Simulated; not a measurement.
# CdBr2: band edges, effective masses and transport

Wanted: the gap, valleys, effective masses and constant-relaxation-time transport of CdBr2.

Calculated with an electronic-structure code; DFT LDA, scalar-relativistic, plane waves, PAW; PAW set soft_1.

The database entry behind the starting cell has ideal inner coordinates that were not refined, so it need not match the best structure at ambient conditions.

## (1) The structure

It takes space group R-3m (No. 166, trigonal). The conventional cell has a = 3.950 Å, b = 3.950 Å, c = 18.670 Å, α = 90.00°, β = 90.00°, γ = 120.00°. Cd has 6 Br at 2.76 Å nearest. Nearest to Br lie 3 Cd at 2.76 Å. Farther neighbours and most contacts between anions are not listed.

Structure file:

```cif
data_structure
_symmetry_space_group_name_H-M 'R-3m:H'
_symmetry_Int_Tables_number 166
_cell_length_a 3.9500
_cell_length_b 3.9500
_cell_length_c 18.6700
_cell_angle_alpha 90.000
_cell_angle_beta 90.000
_cell_angle_gamma 120.000
_cell_volume 252.27
loop_
_atom_site_label
_atom_site_type_symbol
_atom_site_symmetry_multiplicity
_atom_site_Wyckoff_symbol
_atom_site_fract_x
_atom_site_fract_y
_atom_site_fract_z
_atom_site_occupancy
Cd1 Cd 3 a 0.00000 0.00000 0.00000 1
Br1 Br 6 c 0.33333 0.66667 0.91667 1
```

## (2) A first look on a coarse mesh

A coarse mesh with broad smearing shows cheaply whether there is a gap and how far the cell is from rest. The later settings follow from it.

File input.yaml:

```yaml
crystal:
  lattice:
    - [1.975, 1.140267, 6.223333]
    - [-1.975, 1.140267, 6.223333]
    - [0.0, -2.280534, 6.223333]
  atoms:
    - { symbol: Cd, position: [1.0, 0.0, 0.0] }
    - { symbol: Br, position: [0.25, 0.25, 0.25] }
    - { symbol: Br, position: [0.75, 0.75, 0.75] }
kpoints:
  mp_grid: { grid: [6, 6, 6] }
hamiltonian:
  xc: lda
  pseudopotentials: { kind: paw, paw: { folder: soft_1 }, xc_functional: pbe }
scf:
  occupations: { method: gaussian, width: 0.1 }
output:
  forces: true
  stress: true
  eigenvalues: true
```

Command:

```sh
dft run input.yaml --threads 4 --pin off --max-ram 10240MiB --backend cpu --events-out ev --progress --plain --runs-dir out
```

Numbers of over 12 decimals in the logs are rounded to 6 here.

The log of the run:

```text
basis.fft_grid_basis auto: the FFT boxes are laid along the combinations [[1, 0, -1], [0, 1, -1], [0, 0, 1]] of the cell's own vectors, 3.950, 3.950 and 6.628 Å long. The dense box has 27×27×45 points. Along the cell's own vectors, as sized, it would have 45×45×45, 2.78 times as many. Of the 12 symmetry operations that the crystal satisfies within crystal.symmetry.tolerance (time reversal apart; of a slab, those that [...]
Engine: dft, aarch64-unknown-linux-gnu
Pseudopotentials: kind: paw
Pseudopotential: Cd, paw, valence charge 20, recommended cutoff 420 eV (normal), soft_1/Cd.paw
Pseudopotential: Br, paw, valence charge 7, recommended cutoff 420 eV (normal), soft_1/Br.paw
Functional definition: SPW92
  exchange = slater_x
  correlation = pw_c
Crystal: 3 atoms, lattice volume = 84.091 Å³
Basis set: ecut = 420 eV, 1671 PW (Γ), FFT grids on a1−a3, a2−a3, a3
Bands: 21, of which v1, the nominal top of the filled ones, is band 17 counted from 1 (16 counted from 0)
Symmetry: 12 space group operations
Space group: R-3m (ITA 166), of the structure as read, at distance tolerance 4.4e-5 Å
k-points: 32 of 216
Non-local potential: Cd, projectors of the file, l = 0: 3, l = 1: 2, l = 2: 2, l = 3: 1
Non-local potential: Br, projectors of the file, l = 0: 2, l = 1: 2, l = 2: 2
PAW form: soft (Blöchl's): semilocal exchange-correlation on the pseudo side does not see the compensation charge
PAW frozen core: Cd, regenerated for the run's functional, and the local potential with it (the file was generated under x = pbe(κ = 0.804, μ = 0.219515), c = pbe(β = 0.066725))
PAW frozen core: Br, regenerated for the run's functional, and the local potential with it (the file was generated under x = pbe(κ = 0.804, μ = 0.219515), c = pbe(β = 0.066725))
PAW one-centre angular grid: Cd, 590 points (default); XC on 64 Gauss nodes
PAW one-centre angular grid: Br, 110 points (default); XC on 64 Gauss nodes
Initial density: superposition of atomic densities (chi_scale 0.1, normalization cell, long waves kept (reshape's long-wave potential 0.17 eV rms))
Initial wavefunctions: pseudopotential atomic-orbital guess
Functional: x = slater, c = lda
SCF iter   1: F=—  HF=-13509.643186 eV  |F-HF|=—  |Δ(HF+E_count)|=         —  Δρ=5.38e-2  dr2=4.72e0  ethr=3.10e-3  ⟨swp⟩=5.4  Hψ=3029  notcnv=0
preconditioner: auto → Resta (q_TF=auto, 2.346 Å⁻¹)  ε∞=3.6  [insulator: Δε(μ)=1.986 eV  Ē_g=12.814 eV  σ=0.100 eV  W_gap=1.00  n_scr=22 (ndim 8)  ℏωp=20.6 eV  f_vac=0.055  D(μ)=0.00/eV (n_scr^D=0)  ε∞_Penn≈3.6]
SCF iter   2: F=—  HF=-13508.230949 eV  |F-HF|=—  |Δ(HF+E_count)|=    1.41e0  Δρ=1.33e-2  dr2=2.66e-1  ethr=3.10e-3  ⟨swp⟩=3.0  Hψ=1730  notcnv=0
SCF iter   3: F=—  HF=-13508.147368 eV  |F-HF|=—  |Δ(HF+E_count)|=   8.36e-2  Δρ=5.41e-3  dr2=2.73e-2  ethr=7.83e-4  ⟨swp⟩=2.5  Hψ=962  notcnv=0
SCF iter   4: F=—  HF=-13508.139889 eV  |F-HF|=—  |Δ(HF+E_count)|=   7.48e-3  Δρ=1.21e-3  dr2=1.07e-3  ethr=8.03e-5  ⟨swp⟩=2.7  Hψ=1414  notcnv=0
SCF iter   5: F=—  HF=-13508.139931 eV  |F-HF|=—  |Δ(HF+E_count)|=   4.26e-5  Δρ=2.45e-4  dr2=7.45e-5  ethr=3.15e-6  ⟨swp⟩=2.0  Hψ=1013  notcnv=0
SCF iter   6: F=—  HF=-13508.139953 eV  |F-HF|=—  |Δ(HF+E_count)|=   2.17e-5  Δρ=5.66e-5  dr2=4.49e-6  ethr=2.19e-7  ⟨swp⟩=2.8  Hψ=1172  notcnv=0
SCF iter   7: F=—  HF=-13508.139957 eV  |F-HF|=—  |Δ(HF+E_count)|=   3.51e-6  Δρ=1.20e-5  dr2=1.81e-7  ethr=1.32e-8  ⟨swp⟩=2.0  Hψ=770  notcnv=0
SCF iter   8: F=-13508.139957 eV  HF=-13508.139957 eV  |F-HF|=1.16e-8  |Δ(HF+E_count)|=   1.40e-7  Δρ=3.10e-6  dr2=1.25e-8  ethr=2.94e-10  ⟨swp⟩=5.7  Hψ=3135  notcnv=0
SCF 1 converged in 8 iterations: F = -13508.139957 eV  dr2 = 1.25e-8
  greatest PAW one-centre occupation: 1.001 electrons in one spin orbital (limit 2), on the Cd atom at site 0 (counted from 0), in its partial waves of l = 0
SCF converged after 8 iterations
Free energy (F): -13508.139957 eV
Harris-Foulkes:  -13508.139957 eV  (|F-HF|=1.16e-8)
Internal energy: -13508.139957 eV  (E = F + TS)
E sigma→0 (E₀):  -13508.139957 eV
Fermi energy:    5.633007 eV
--- Per-component energies (eV) ---
  E_band       = -565.679134
  E_kinetic    = 704.675150
  E_local      = -5121.233055  (includes V_loc(G=0)·N_el)
  E_nonlocal   = 235.509720
  E_hartree    = 2301.410151
  E_xc         = -544.692629
  E_vxc        = -414.585254  (∫ρ·V_xc dr)
  E_paw        = -8417.523066  (= ΣΔE_a)
  E_vpaw       = -572.869009  (= ΣTr[D̂ρ^β])
  E_aug_tail   = 0.000284  (compensation charges beyond the density's cutoff)
  E_ewald      = -2667.466104
  E_core_change = 1.179592  (= ΣΔE_core)
  E_smearing   = -0.000000  (= −TS)
  E_closure    = 0.000000  (closes the sum)
  Σ components = -13508.139957   (vs F -13508.139957, Δ=0.00e0)
--- Forces (eV/Å), atoms counted from 1 ---
  atom   1  Cd     0.00000000    -0.00000000     0.00000000
  atom   2  Br    -0.00000000     0.00000000     0.15949088
  atom   3  Br     0.00000000    -0.00000000    -0.15949088
  max |Σ_I F_I| component: 9.25e-18 eV/Å
--- Stress (GPa, compression-positive) ---
       -1.372092       0.000000      -0.000000
        0.000000      -1.372092       0.000000
        0.000000       0.000000      -1.329581
  P = ⅓ Tr σ = -1.3579 GPa (-13.579 kbar)
--- Band table (eV; the first three rows and the last of 32) ---
  k-point 0: bands = [... 13 lower, 3.8430, 4.1276, 4.1650, 4.1650, 6.9050, 9.3860, 12.1461, 12.1461]
  k-point 1: bands = [... 13 lower, 3.3695, 3.5925, 4.0995, 4.1345, 7.9375, 10.2690, 11.2546, 12.5944]
  k-point 2: bands = [... 13 lower, 2.4465, 3.1246, 3.8268, 3.9825, 8.4591, 10.5169, 12.2963, 13.1495]
  k-point 31: bands = [... 13 lower, 3.6961, 3.6961, 4.3058, 4.3058, 8.3241, 9.4197, 12.4133, 12.4133]
```

Wall time 1 s (4 threads of Arm Neoverse V1, shared host); peak memory 0.36 GiB.

Numbers from this step:

* free energy: -13508.1400 eV
* pressure: -1.358 GPa
* energy per atom: -4502.7133 eV
* volume per atom: 28.03 Å³/atom
* VBM k: 0, 0.1667, -0.1667
* CBM k: 0, 0, 0
* gap on the ground-state mesh: 2.551 eV
* direct gap on the ground-state mesh: 2.740 eV

Force by atom:

| atom | x (eV/Å) | y (eV/Å) | z (eV/Å) | size |
| --- | --- | --- | --- | --- |
| Cd1 | 0.000 | 0.000 | 0.000 | 0.000 |
| Br2 | 0.000 | 0.000 | 0.159 | 0.159 |
| Br3 | 0.000 | 0.000 | -0.159 | 0.159 |

The cell starts stretched (-1.4 GPa), and the mesh shows a gap of 2.55 eV.

## (3) Relaxation

Gaps and masses hang on the geometry, which is therefore relaxed at this level first.

input.yaml, the sections that differ from step 2:

```yaml
kpoints:
  mp_grid: { grid: [9, 9, 9] }
scf:
  occupations: { method: gaussian, width: 0.02 }
output:
  forces: true
  stress: true
  eigenvalues: true
  write_density: true
  write_potential: true
  elf: true
  volumetric_format: npy
relax:
  adjacent_minimum: "off"
  f_tol: 0.005
  max_steps: 80
  cell: { stress_tol: 0.05 }
# crystal, hamiltonian: as in step 2
```

The log of the run:

```text
[...]
Crystal: 3 atoms, lattice volume = 84.091 Å³
Basis set: ecut = 420 eV, 1671 PW (Γ), FFT grids on a1−a2, a2, −a2+a3
Bands: 21, of which v1, the nominal top of the filled ones, is band 17 counted from 1 (16 counted from 0)
Symmetry: 12 space group operations
[...]
k-points: 85 of 729
[...]
SCF iter   1: F=—  HF=-13509.644234 eV  |F-HF|=—  |Δ(HF+E_count)|=         —  Δρ=5.38e-2  dr2=4.72e0  ethr=3.10e-3  ⟨swp⟩=6.1  Hψ=8308  notcnv=0
[...]
SCF iter   8: F=-13508.140574 eV  HF=-13508.140574 eV  |F-HF|=1.20e-8  |Δ(HF+E_count)|=   1.39e-7  Δρ=3.12e-6  dr2=1.26e-8  ethr=2.94e-10  ⟨swp⟩=8.7  Hψ=11885  notcnv=0
SCF 1 converged in 8 iterations: F = -13508.140574 eV  dr2 = 1.26e-8
[...]
relax step   1: F+E_penalty+E_count = -13508.14057352 eV  Δ(F+E_penalty+E_count) = +0.000e0 eV  max|allowed force component| = 1.594e-1 eV/Å  Δτ_max = 0.0000 Å  P = -1.363 GPa  Ω = 84.091 Å³  (8 SCF iters, dr2 threshold 1.00e-7 eV, accepted)
Crystal: 3 atoms, lattice volume = 81.297 Å³
Basis set: ecut = 420 eV, 1623 PW (Γ), FFT grids on a1−a2, a2, −a2+a3
[...]
iter 1 solved again at ethr=1.03e-5 eV; its pass at ethr=3.10e-3 eV (dr2=3.50e-3 eV) is discarded
[...]
SCF iter   5: F=-13508.148738 eV  HF=-13508.148738 eV  |F-HF|=1.13e-7  |Δ(HF+E_count)|=   2.74e-7  Δρ=1.59e-5  dr2=2.09e-7  ethr=8.82e-10  ⟨swp⟩=7.2  Hψ=13086  notcnv=0
SCF 2 converged in 5 iterations: F = -13508.148738 eV  dr2 = 2.09e-7
[...]
relax step   2: F+E_penalty+E_count = -13508.14873818 eV  Δ(F+E_penalty+E_count) = -8.165e-3 eV  max|allowed force component| = 1.365e-1 eV/Å  Δτ_max = 0.0115 Å  P = +0.581 GPa  Ω = 81.297 Å³  energy of the carried Pulay correction = +3.842e-4 eV  (5 SCF iters, dr2 threshold 3.00e-7 eV, accepted)
Crystal: 3 atoms, lattice volume = 80.734 Å³
Basis set: ecut = 420 eV, 1587 PW (Γ), FFT grids on a1−a2, a2, −a2+a3
[...]
SCF iter   5: F=-13508.151338 eV  HF=-13508.151337 eV  |F-HF|=1.69e-7  |Δ(HF+E_count)|=   7.45e-7  Δρ=1.91e-5  dr2=2.67e-7  ethr=8.82e-10  ⟨swp⟩=8.0  Hψ=14210  notcnv=0
SCF 3 converged in 5 iterations: F = -13508.151338 eV  dr2 = 2.67e-7
relax step   3: F+E_penalty+E_count = -13508.15133752 eV  Δ(F+E_penalty+E_count) = -2.599e-3 eV  max|allowed force component| = 3.417e-2 eV/Å  Δτ_max = 0.0340 Å  P = +0.027 GPa  Ω = 80.734 Å³  energy of the carried Pulay correction = +4.632e-4 eV  (5 SCF iters, dr2 threshold 3.00e-7 eV, accepted)
[...]
relax step   4: F+E_penalty+E_count = -13508.15175726 eV  Δ(F+E_penalty+E_count) = -4.197e-4 eV  max|allowed force component| = 2.013e-3 eV/Å  Δτ_max = 0.0113 Å  P = -0.021 GPa  Ω = 81.266 Å³  energy of the carried Pulay correction = +3.886e-4 eV  (5 SCF iters, dr2 threshold 7.30e-8 eV, accepted)
[...]
relax step   5: F+E_penalty+E_count = -13508.15181625 eV  Δ(F+E_penalty+E_count) = -5.898e-5 eV  max|allowed force component| = 1.489e-3 eV/Å  Δτ_max = 0.0011 Å  P = +0.003 GPa  Ω = 81.173 Å³  energy of the carried Pulay correction = +4.015e-4 eV  (4 SCF iters, dr2 threshold 1.48e-8 eV, accepted)
[...]
SCF iter   5: F=-13508.151416 eV  HF=-13508.151416 eV  |F-HF|=3.64e-12  |Δ(HF+E_count)|=  2.91e-11  Δρ=7.15e-8  dr2=5.96e-12  ethr=1.00e-12  ⟨swp⟩=6.0  Hψ=8470  notcnv=0
SCF 6 converged in 5 iterations: F = -13508.151416 eV  dr2 = 5.96e-12
relax step   6: F+E_penalty+E_count = -13508.15141594 eV  Δ(F+E_penalty+E_count) = +4.003e-4 eV  max|allowed force component| = 1.556e-3 eV/Å  Δτ_max = 0.0000 Å  P = +0.003 GPa  Ω = 81.173 Å³  stress off target by 2.60e-2 GPa  SCF on the basis re-selected at this cell (its energy is not comparable with the rows above)  (5 SCF iters)
basis re-selected at this cell: Δ(F+E_penalty+E_count) = +4.003e-4 eV, ΔP = +0.000 GPa vs the last step (what re-selecting the basis moved, of the pressure what is left beyond the Pulay correction that the steps carried, after the strain that the cell walked since its last selection, with what the two solves' SCF thresholds leave and, on support functions, any second-order correction that the steps lacked; it is no m [...]
SCF converged after 5 iterations
Free energy (F): -13508.151416 eV
[...]
Internal energy: -13508.151416 eV  (E = F + TS)
E sigma→0 (E₀):  -13508.151416 eV
Fermi energy:    6.130744 eV
[...]
--- Forces (eV/Å), atoms counted from 1 ---
  atom   1  Cd     0.00000000     0.00000000     0.00000000
  atom   2  Br     0.00000000     0.00000000    -0.00155586
  atom   3  Br    -0.00000000    -0.00000000     0.00155586
  max |Σ_I F_I| component: 1.05e-30 eV/Å
--- Stress (GPa, compression-positive) ---
        0.017882       0.000000       0.000000
        0.000000       0.017882      -0.000000
        0.000000      -0.000000      -0.025963
  P = ⅓ Tr σ = 0.0033 GPa (0.033 kbar)
--- Band table (eV; the first three rows and the last of 85) ---
  k-point 0: bands = [... 13 lower, 4.2699, 4.5841, 4.6109, 4.6109, 7.4407, 9.8228, 12.6210, 12.6210]
  k-point 1: bands = [... 13 lower, 4.1492, 4.1530, 4.5726, 4.6397, 8.0304, 10.3294, 12.0029, 12.8562]
  k-point 2: bands = [... 13 lower, 3.3428, 3.8490, 4.4898, 4.5188, 8.9031, 10.8650, 12.0057, 13.3584]
  k-point 84: bands = [... 13 lower, 3.8483, 3.9671, 4.4470, 4.7603, 9.0990, 10.4461, 12.5826, 13.0858]
--- Relaxed structure (5 steps of the walk, 5 accepted, 1 SCFs on fresh bases) ---
  F+E_penalty+E_count = -13508.15141594 eV   max|allowed force component| = 1.556e-3 eV/Å   (the final SCF, on the basis selected at the relaxed cell)
  cell:  # Å, volume = 81.1733 Å³
    - [1.955662, 1.129102, 6.126817]
    - [-1.955662, 1.129102, 6.126817]
    - [0, -2.258204, 6.126817]
  atoms:
    - { symbol: Cd, position: [1.0, 5.551115123125783e-17, 0.0] }
    - { symbol: Br, position: [0.249342, 0.249342, 0.249342] }
    - { symbol: Br, position: [0.750658, 0.750658, 0.750658] }
```

Elapsed: 14 s, on 4 threads; peak memory 0.45 GiB.

Relaxation path:

| step | energy less that of the first step (eV) | largest force component (eV/Å) | pressure (GPa) | volume (Å³) |
| --- | --- | --- | --- | --- |
| 1 | 0.0000 | 0.1594 | -1.36 | 84.09 |
| 2 | -0.0082 | 0.1365 | 0.58 | 81.30 |
| 3 | -0.0108 | 0.0342 | 0.03 | 80.73 |
| 4 | -0.0112 | 0.0020 | -0.02 | 81.27 |
| 5 | -0.0112 | 0.0015 | 0.00 | 81.17 |
| 6* | -0.0108 | 0.0016 | 0.00 | 81.17 |

Relaxation steps marked * repeat the geometry before them on a plane-wave basis chosen anew for their cell, so energy and pressure can jump there.

Forces are held to the 12 operations that the run works with; a distortion that breaks them can't arise in this run.

| conventional cell, symmetrised | before | after | change |
| --- | --- | --- | --- |
| a (Å) | 3.950 | 3.911 | -1.0 % |
| b (Å) | 3.950 | 3.911 | -1.0 % |
| c (Å) | 18.670 | 18.380 | -1.6 % |
| volume (Å³/atom) | 28.03 | 27.06 | -3.5 % |

The atoms that moved most (Å, as changes of fractional coordinates times the final cell):

| atom | dx | dy | dz | length |
| --- | --- | --- | --- | --- |
| Br2 | 0.000 | 0.000 | -0.012 | 0.012 |
| Br3 | 0.000 | 0.000 | 0.012 | 0.012 |

The relaxed structure:

```cif
data_structure
_symmetry_space_group_name_H-M 'P 1'
_symmetry_Int_Tables_number 1
_cell_length_a 6.5297
_cell_length_b 6.5297
_cell_length_c 6.5297
_cell_angle_alpha 34.855
_cell_angle_beta 34.855
_cell_angle_gamma 34.855
_cell_volume 81.17
loop_
_atom_site_label
_atom_site_type_symbol
_atom_site_fract_x
_atom_site_fract_y
_atom_site_fract_z
_atom_site_occupancy
Cd1 Cd 0.00000 0.00000 0.00000 1
Br2 Br 0.24934 0.24934 0.24934 1
Br3 Br 0.75066 0.75066 0.75066 1
```

This step gave:

```yaml
free_energy: -13508.1514 eV
pressure: 0.003267 GPa
energy_per_atom: -4502.7171 eV
volume_per_atom: 27.06 Å³/atom
vbm_k: 0.1111, 0.2222, -0.1111
gap_on_the_ground_state_mesh: 2.620 eV
direct_gap_on_the_ground_state_mesh: 2.830 eV
```

ELF in the ac plane of the conventional cell at fractional y = 0.000, with atoms of Cd and Br within 0.2 Å of it. It is the smooth field of the valence electrons, not physical close to the nuclei.

Ten even steps from '_' (0.01) to '@' (0.86), each cell a mean:
```
**++--::..::----::::..::==**
......::==**%%%%##**--......
____..::++##%%%%%%**==..____
::....__..::----::..____....
@@@@%%**--..______::++##%%@@
--**@@@@%%==..__::**@@@@%%==
++##@@@@**--......==##@@%%**
****++--::..........::==++**
______....::::::::::..______
____..::++**######**==::____
______::++##%%%%##**==::____
________....::::::....______
______..::--------::..______
____..--++##%%%%%%##==::____
______::==++******++--..____
............................
%%##**==::..........--++##%%
--++@@@@##--..__::++%%@@%%==
++##@@@@##==..__::++%%@@@@**
%%##**==::________..--++##%%
________..--======::..______
____..--++##%%%%%%##==::____
::::..::--**####**++--::::::
%%**==::....::::::..::--++##
```
Columns run along a (3.9 Å), rows up along c (18.4 Å), edges of the conventional cell, whose origin can differ from the input's. Atoms in or near the plane, at fractional coordinates: Cd at (0.00, 0.00), Br at (0.00, 0.25), Br at (0.00, 0.75).

Electrostatic potential energy in the ac plane of the conventional cell at fractional y = 0.000, with atoms of Cd and Br within 0.2 Å of it. With pseudopotentials it is smooth inside the atoms' cores, unlike the true potential.

Ten even steps from '_' (-42 eV) to '@' (12 eV), each cell a mean:
```
--==++##%%@@@@@@@@@@%%**==--
%%%%%%@@@@@@@@%%@@@@@@@@%%%%
@@@@@@@@@@@@@@@@@@@@@@@@@@@@
@@@@@@@@@@@@@@@@@@@@@@@@@@@@
##%%%%@@@@@@@@@@@@@@@@@@%%##
____::##@@@@@@@@@@@@%%++..__
__..==##@@@@@@@@@@@@%%**::..
%%%%@@@@@@%%%%%%%%%%@@@@@@%%
@@@@@@@@@@%%%%%%%%@@@@@@@@@@
@@@@@@@@@@@@%%%%%%@@@@@@@@@@
@@@@@@@@@@@@@@@@@@@@@@@@@@@@
@@@@@@@@@@@@@@@@@@@@@@@@@@@@
@@@@@@@@@@@@@@@@@@@@@@@@@@@@
@@@@@@@@@@@@@@%%@@@@@@@@@@@@
@@@@@@@@@@@@%%%%%%@@@@@@@@@@
@@@@@@@@@@%%%%%%%%%%@@@@@@@@
##%%%%@@@@%%%%%%%%@@@@@@%%##
____::##%%@@@@@@@@@@%%++..__
__..==##@@@@@@@@@@@@%%**::..
%%@@@@@@@@@@@@@@@@@@@@@@@@%%
@@@@@@@@@@@@@@@@@@@@@@@@@@@@
@@@@@@@@@@@@@@%%@@@@@@@@@@@@
####%%%%@@@@@@@@@@@@@@%%####
::--==**%%@@@@@@@@@@##++==--
```
Columns run along a (3.9 Å; values clipped at the 3rd and 97th percentile), rows up along c (18.4 Å), edges of the conventional cell, whose origin can differ from the input's. Atoms in or near the plane, at fractional coordinates: Cd at (0.00, 0.00), Br at (0.00, 0.25), Br at (0.00, 0.75).

Valence density in the ac plane of the conventional cell at fractional y = 0.000, with atoms of Cd and Br within 0.2 Å of it. It is the smooth field of the valence electrons, not physical close to the nuclei.

Values in e/Å³, 24 rows by 14 columns, each cell a mean:
```
11  7  3  1  0  0  0  0  0  0  0  1  4  9
 0  0  0  0  0  0  0  0  0  0  0  0  0  0
 0  0  0  0  0  0  0  0  0  0  0  0  0  0
 0  0  0  0  0  0  0  0  0  0  0  0  0  0
 1  0  0  0  0  0  0  0  0  0  0  0  0  1
 0  1  1  1  0  0  0  0  0  0  0  1  1  1
 1  1  1  1  0  0  0  0  0  0  0  1  1  1
 0  0  0  0  0  0  0  0  0  0  0  0  0  0
 0  0  0  0  0  0  0  0  0  0  0  0  0  0
 0  0  0  0  0  0  0  0  0  0  0  0  0  0
 0  0  0  0  0  0  0  0  0  0  0  0  0  0
 0  0  0  0  0  0  0  0  0  0  0  0  0  0
 0  0  0  0  0  0  0  0  0  0  0  0  0  0
 0  0  0  0  0  0  0  0  0  0  0  0  0  0
 0  0  0  0  0  0  0  0  0  0  0  0  0  0
 0  0  0  0  0  0  0  0  0  0  0  0  0  0
 1  0  0  0  0  0  0  0  0  0  0  0  0  1
 0  1  1  1  0  0  0  0  0  0  0  1  1  1
 1  1  1  1  0  0  0  0  0  0  0  1  1  1
 0  0  0  0  0  0  0  0  0  0  0  0  0  0
 0  0  0  0  0  0  0  0  0  0  0  0  0  0
 0  0  0  0  0  0  0  0  0  0  0  0  0  0
 1  1  0  0  0  0  0  0  0  0  0  0  0  1
16 10  4  1  0  0  0  0  0  0  0  2  6 13
```
Columns run along a (3.9 Å), rows up along c (18.4 Å), edges of the conventional cell, whose origin can differ from the input's. Atoms in or near the plane, at fractional coordinates: Cd at (0.00, 0.00), Br at (0.00, 0.25), Br at (0.00, 0.75).

(Continued in part 2 of 3.)

[Launcher and loader lines and one remark on files are left out of these logs.]

[Logs are printed without paths, hosts, clocks, repeated set-up lines and the standing remarks that a program may print on its own settings, such as how far it seeks lower states.]

[Hosts, paths, dates, database ids (printed as entryN), source tags and the programs' standing remarks are cut or masked in the printed files.]
